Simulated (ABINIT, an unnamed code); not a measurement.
**CsPbF3 (Pm-3m): G0W0 with ABINIT, start to end**

Wanted: ground state, empty states, screening and self-energy for CsPbF3 (Pm-3m).

Calculated with ABINIT 10.8.3; PBEsol and many-body steps on it, plane waves.

This is a report of a sequence of runs, with most program output left out.

## Step 1: Starting point

It takes space group Pm-3m (No. 221, cubic). Conventional cell: a = 4.775 Å, b = 4.775 Å, c = 4.775 Å, α = 90.00°, β = 90.00°, γ = 90.00°. Nearest to Cs lie 12 F at 3.38 Å. Pb has 6 F at 2.39 Å nearest. Nearest to F lie 2 Pb at 2.39 Å and 4 Cs at 3.38 Å. Farther neighbours and most contacts between anions are not listed.

The cell and positions come from the Crystallography Open Database and are kept as given unless a step says otherwise. Spin-orbit coupling is left out unless a step names it.

## Step 2: Ground state

This step: ABINIT 10.8.3; DFT, PBEsol, plane waves, norm-conserving pseudopotentials.

The ground-state density comes first.

The input, run.abi:

```
acell 3*1.0 Angstrom
rprim 
  4.774800000000 0.000000000000 0.000000000000
  0.000000000000 4.774800000000 0.000000000000
  0.000000000000 0.000000000000 4.774800000000
ntypat 3
znucl 55 82 9
natom 5
typat 1 2 3 3 3
xred 
  0.500000000000 0.500000000000 0.500000000000
  0.000000000000 0.000000000000 0.000000000000
  0.500000000000 0.000000000000 0.000000000000
  0.000000000000 0.500000000000 0.000000000000
  0.000000000000 0.000000000000 0.500000000000
pp_dirpath "pseudos"
pseudos "Cs.upf, Pb.upf, F.upf"
ecut 36
ngkpt 4 4 4
nshiftk 1
shiftk 0 0 0
kptopt 1
chksymbreak 0
nband 32
occopt 1
tolvrs 1e-10
nstep 60
prtwf 0
optforces 0
optstress 0
indata_prefix "in"
outdata_prefix "out"
tmpdata_prefix "tmp"
```

Command:

```bash
> OMP_NUM_THREADS=1 mpirun -n 4 abinit run.abi > log
```

Run time: 42 s. Hardware: 4 MPI ranks of Arm Neoverse V1, shared host; peak memory 0.38 GiB; 2.8 min of CPU time.

This step gave:

| Quantity | Value |
| --- | --- |
| total energy | -8349.2624 eV |
| gap | 2.534 eV |
| k of the valence top | 0.5, 0.5, 0.5 |
| k of the conduction bottom | 0.5, 0.5, 0.5 |
| least direct gap | 2.534 eV |

The gap is direct, at (0.500, 0.500, 0.500).

## Step 3: Bands along the symmetry lines

The cheap functional maps the bands first; the places of the edges decide which points the dearer methods must see.

The input, run.abi:

```
acell 3*1.0 Angstrom
rprim 
  4.774800000000 0.000000000000 0.000000000000
  0.000000000000 4.774800000000 0.000000000000
  0.000000000000 0.000000000000 4.774800000000
ntypat 3
znucl 55 82 9
natom 5
typat 1 2 3 3 3
xred 
  0.500000000000 0.500000000000 0.500000000000
  0.000000000000 0.000000000000 0.000000000000
  0.500000000000 0.000000000000 0.000000000000
  0.000000000000 0.500000000000 0.000000000000
  0.000000000000 0.000000000000 0.500000000000
pp_dirpath "pseudos"
pseudos "Cs.upf, Pb.upf, F.upf"
ecut 36
iscf -2
irdden 1
kptopt 0
nkpt 50
kpt 
  0.00000000 0.00000000 0.00000000
  0.00000000 0.06250000 0.00000000
  0.00000000 0.12500000 0.00000000
  0.00000000 0.18750000 0.00000000
  0.00000000 0.25000000 0.00000000
  0.00000000 0.31250000 0.00000000
  0.00000000 0.37500000 0.00000000
  0.00000000 0.43750000 0.00000000
  0.00000000 0.50000000 0.00000000
  0.06250000 0.50000000 0.00000000
  0.12500000 0.50000000 0.00000000
  0.18750000 0.50000000 0.00000000
  0.25000000 0.50000000 0.00000000
  0.31250000 0.50000000 0.00000000
  0.37500000 0.50000000 0.00000000
  0.43750000 0.50000000 0.00000000
  0.50000000 0.50000000 0.00000000
  0.43750000 0.43750000 0.00000000
  0.37500000 0.37500000 0.00000000
  0.31250000 0.31250000 0.00000000
  0.25000000 0.25000000 0.00000000
  0.18750000 0.18750000 0.00000000
  0.12500000 0.12500000 0.00000000
  0.06250000 0.06250000 0.00000000
  0.00000000 0.00000000 0.00000000
  0.06250000 0.06250000 0.06250000
  0.12500000 0.12500000 0.12500000
  0.18750000 0.18750000 0.18750000
  0.25000000 0.25000000 0.25000000
  0.31250000 0.31250000 0.31250000
  0.37500000 0.37500000 0.37500000
  0.43750000 0.43750000 0.43750000
  0.50000000 0.50000000 0.50000000
  0.43750000 0.50000000 0.43750000
  0.37500000 0.50000000 0.37500000
  0.31250000 0.50000000 0.31250000
  0.25000000 0.50000000 0.25000000
  0.18750000 0.50000000 0.18750000
  0.12500000 0.50000000 0.12500000
  0.06250000 0.50000000 0.06250000
  0.00000000 0.50000000 0.00000000
  0.50000000 0.50000000 0.50000000
  0.50000000 0.50000000 0.43750000
  0.50000000 0.50000000 0.37500000
  0.50000000 0.50000000 0.31250000
  0.50000000 0.50000000 0.25000000
  0.50000000 0.50000000 0.18750000
  0.50000000 0.50000000 0.12500000
  0.50000000 0.50000000 0.06250000
  0.50000000 0.50000000 0.00000000
istwfk *1
nband 33
nbdbuf 2
tolwfr 1e-08
nstep 40
prtwf 0
prtvol 0
indata_prefix "in"
outdata_prefix "out"
tmpdata_prefix "tmp"
```

Run time: 95 s. Hardware: 4 MPI ranks; peak memory 0.48 GiB; 6.3 min of CPU time.

This step gave:

```
gap                        : 2.534 eV
k of the valence top       : 0.5, 0.5, 0.5
k of the conduction bottom : 0.5, 0.5, 0.5
least direct gap           : 2.534 eV
```

The gap is 2.534 eV, as in the run before at this level.

The electronic bands at the labelled points (eV, zero at the top of the highest filled band):

```
    point  band 23  band 24  band 25  band 26  band 27  band 28  band 29  band 30
        Γ    -3.89    -3.75    -3.75    -3.75     4.36     4.49     4.49     6.28
  halfway    -3.92    -3.79    -3.79    -3.25     3.85     4.80     5.47     5.54
        X    -3.93    -3.84    -3.84    -2.10     3.02     5.16     5.23     5.23
  halfway    -3.91    -3.86    -3.70    -1.70     3.32     4.54     5.36     5.53
        M    -3.90    -3.88    -3.59    -0.98     3.64     3.64     5.47     5.59
  halfway    -3.85    -3.84    -3.69    -2.69     4.04     4.62     5.42     5.46
        Γ    -3.89    -3.75    -3.75    -3.75     4.36     4.49     4.49     6.28
  halfway    -3.74    -3.73    -3.73    -2.21     4.19     4.19     4.39     6.10
        R    -3.58    -3.58    -3.58     0.00     2.53     2.53     2.53     8.09
  halfway    -3.78    -3.76    -3.68    -1.34     3.18     3.86     4.59     6.16
        X    -3.93    -3.84    -3.84    -2.10     3.02     5.16     5.23     5.23
jump to R    -3.58    -3.58    -3.58     0.00     2.53     2.53     2.53     8.09
  halfway    -3.74    -3.74    -3.59    -0.66     3.02     3.02     3.83     6.27
        M    -3.90    -3.88    -3.59    -0.98     3.64     3.64     5.47     5.59
```

## Step 4: Empty states on the mesh, 2×2×2 mesh, 85 bands

The sums over transitions need many empty states on a uniform mesh; this step solves for them.

The input, run.abi:

```
acell 3*1.0 Angstrom
rprim 
  4.774800000000 0.000000000000 0.000000000000
  0.000000000000 4.774800000000 0.000000000000
  0.000000000000 0.000000000000 4.774800000000
ntypat 3
znucl 55 82 9
natom 5
typat 1 2 3 3 3
xred 
  0.500000000000 0.500000000000 0.500000000000
  0.000000000000 0.000000000000 0.000000000000
  0.500000000000 0.000000000000 0.000000000000
  0.000000000000 0.500000000000 0.000000000000
  0.000000000000 0.000000000000 0.500000000000
pp_dirpath "pseudos"
pseudos "Cs.upf, Pb.upf, F.upf"
ecut 36
ngkpt 2 2 2
nshiftk 1
shiftk 0 0 0
kptopt 1
chksymbreak 0
iscf -2
irdden 1
istwfk *1
nband 85
nbdbuf 6
tolwfr 1e-09
nstep 60
prtvol 0
indata_prefix "in"
outdata_prefix "out"
tmpdata_prefix "tmp"
```

Wall time 26 s (4 MPI ranks); peak memory 0.35 GiB.

This step gave:

* gap: 2.534 eV
* k of the valence top: 0.5, 0.5, 0.5
* k of the conduction bottom: 0.5, 0.5, 0.5
* least direct gap: 2.534 eV
* k points computed: 4
* lowest point of the top converged band, above the valence top: 29.26 eV

On this mesh the gap is 2.534 eV.

## Step 5: Screening, 2×2×2 mesh, 79 bands, screening to 98 eV

The RPA dielectric matrix is built and inverted for each q.

This step: RPA screening on PBEsol, plane waves, norm-conserving pseudopotentials.

Changes to run.abi since step 4:

```diff
@@ -23,10 +23,11 @@
 chksymbreak 0
-iscf -2
-irdden 1
 istwfk *1
-nband 85
-nbdbuf 6
-tolwfr 1e-09
-nstep 60
-prtvol 0
+occopt 1
+irdwfk 1
+optdriver 3
+nband 79
+ecuteps 3.6
+inclvkb 2
+awtr 1
+symchi 1
 indata_prefix "in"
```

The job ended after 15 s (4 MPI ranks; peak memory 0.93 GiB; 60 s of CPU time).

This step gave:

```
ε∞ with local fields, on this mesh, along the program's q direction : 4.444
the same without local fields                                       : 5.050
plasma frequency                                                    : 25.66 eV
plane waves in the screening matrix                                 : 251
```

Local fields lower ε∞ by 12 %. On a Γ-centred mesh this coarse the value itself is usually too large, while a short band sum pulls it down.

## Step 6: Self-energy, 2×2×2 mesh, 79 bands, screening to 98 eV

The self-energy is evaluated for the states that the input lists, and the levels follow from it, in one-shot runs by the linearised quasiparticle equation.

This step: G0W0 on PBEsol, plane waves, norm-conserving pseudopotentials.

Changes to run.abi since step 5:

```diff
@@ -26,8 +26,17 @@
 irdwfk 1
-optdriver 3
+optdriver 4
 nband 79
+gwcalctyp 0
+ecutsigx 36
+symsigma 1
+nkptgw 2
+kptgw 
+  0.5000000000 0.5000000000 0.5000000000
+  0.0000000000 0.0000000000 0.0000000000
+bdgw 
+  23 29
+  24 29
 ecuteps 3.6
-inclvkb 2
-awtr 1
-symchi 1
+irdscr 1
+ppmodel 1
 indata_prefix "in"
```

Run time: 8.1 s. Hardware: 4 MPI ranks; peak memory 0.86 GiB; 32 s of CPU time.

This step gave:

```
G0W0 gap on the points computed              : 4.208 eV
starting gap on the mesh                     : 2.534 eV
k of the valence top                         : 0.5, 0.5, 0.5
k of the conduction bottom                   : 0.5, 0.5, 0.5
Z at the valence top                         : 0.798
Z at the conduction bottom                   : 0.853
least direct G0W0 gap on the computed points : 4.208 eV
```

The gap on the mesh goes from 2.53 eV to 4.21 eV, a correction of +1.67 eV.

Limits: finite bands, cutoff and mesh; no spin-orbit coupling; coarse k mesh. v1 is the top filled band, c1 the lowest empty one. The levels before and after the correction (eV, zero at the valence-band top of each column):

|  | conduction bottom | valence top |
| --- | --- | --- |
| Kohn-Sham | 2.53 | 0.00 |
| G0W0 | 4.21 | 0.00 |

```
                         level  energy (eV)
Kohn-Sham  (0.5 0.5 0.5) v4-v2       -3.583
Kohn-Sham     (0.5 0.5 0.5) v1        0.000
Kohn-Sham  (0.5 0.5 0.5) c1-c3        2.534
     G0W0  (0.5 0.5 0.5) v4-v2       -4.417
     G0W0     (0.5 0.5 0.5) v1        0.000
     G0W0  (0.5 0.5 0.5) c1-c3        4.208
```

## Step 7: Where the time went

Times are wall times on 4 MPI ranks of Arm Neoverse V1, shared host, good to a factor of about two.

| step | time | share | memory (GiB) |
| --- | --- | --- | --- |
| ground state | 42 s | 23 % | 0.38 |
| bands along the symmetry lines | 95 s | 51 % | 0.48 |
| empty states on the mesh | 26 s | 14 % | 0.35 |
| screening | 15 s | 8 % | 0.93 |
| self-energy | 8.1 s | 4 % | 0.86 |

## Step 8: Results

```
PBEsol gap           : 2.53 eV, direct
G0W0 gap on the mesh : 4.21 eV
GW settings          : 2×2×2 mesh, 79 bands, screening to 98 eV, Godby-Needs plasmon pole
known limits         : not at the basis limit; no spin-orbit coupling; coarse k mesh
```

**Reading.** G0W0 moves the gap on the mesh from 2.53 eV to 4.21 eV (+1.67 eV), with Z of 0.80 and 0.85 at the edges. Local fields lower the RPA ε∞ on this mesh from 5.05 to 4.44; a Γ-centred mesh this coarse tends to raise both, most where the direct gap is narrow, while a short band sum lowers them. Only 2 of the mesh's irreducible points were corrected, so a valley elsewhere could overtake. The dearest step here is «bands along the symmetry lines». Bands and cutoff are finite, so the gap is not at the basis limit. The miss can reach some tenths of an eV and take either sign; the mesh is an error of its own. In the G0W0 run levels were corrected at 2 k points alone, so a gap called «on the mesh» is the least over those, and an edge elsewhere would be missed. The 2×2×2 mesh is coarse for this cell, which bears on the long-range parts of exchange and screening. Where an edge is built on 6p states of lead, bismuth or thallium, scalar-relativistic gaps usually stand too wide, by a few tenths to over one eV. This is the ideal cubic cell; many perovskites, halides above all, are cubic only on average, and local tilts or off-centring can widen the gap. The many-body steps are scalar-relativistic: spin-orbit coupling is not in them.

[Paths, hosts, dates, memory and timing lines, banners, echoed tables and standing remarks are left out of the program output.]

[Logs are printed without paths, hosts, clocks, repeated set-up lines and the standing remarks that a program may print on its own settings, such as how far it seeks lower states.]

[Runs of the session that timed out or met a known fault of the program may be left out.]

[Hosts, paths, dates, database ids (printed as entryN), source tags and the programs' standing remarks are cut or masked in the printed files.]

[G0W0 gaps are taken among the corrected bands and points alone; a level outside them can change the order at an edge.]

[Where the unnamed code stands beside ABINIT at settings called matched, ABINIT's density can come from a denser mesh and the files from another edition; pairs whose starting gaps differed by over 0.03 eV were left out, so agreement reads better than it is.]
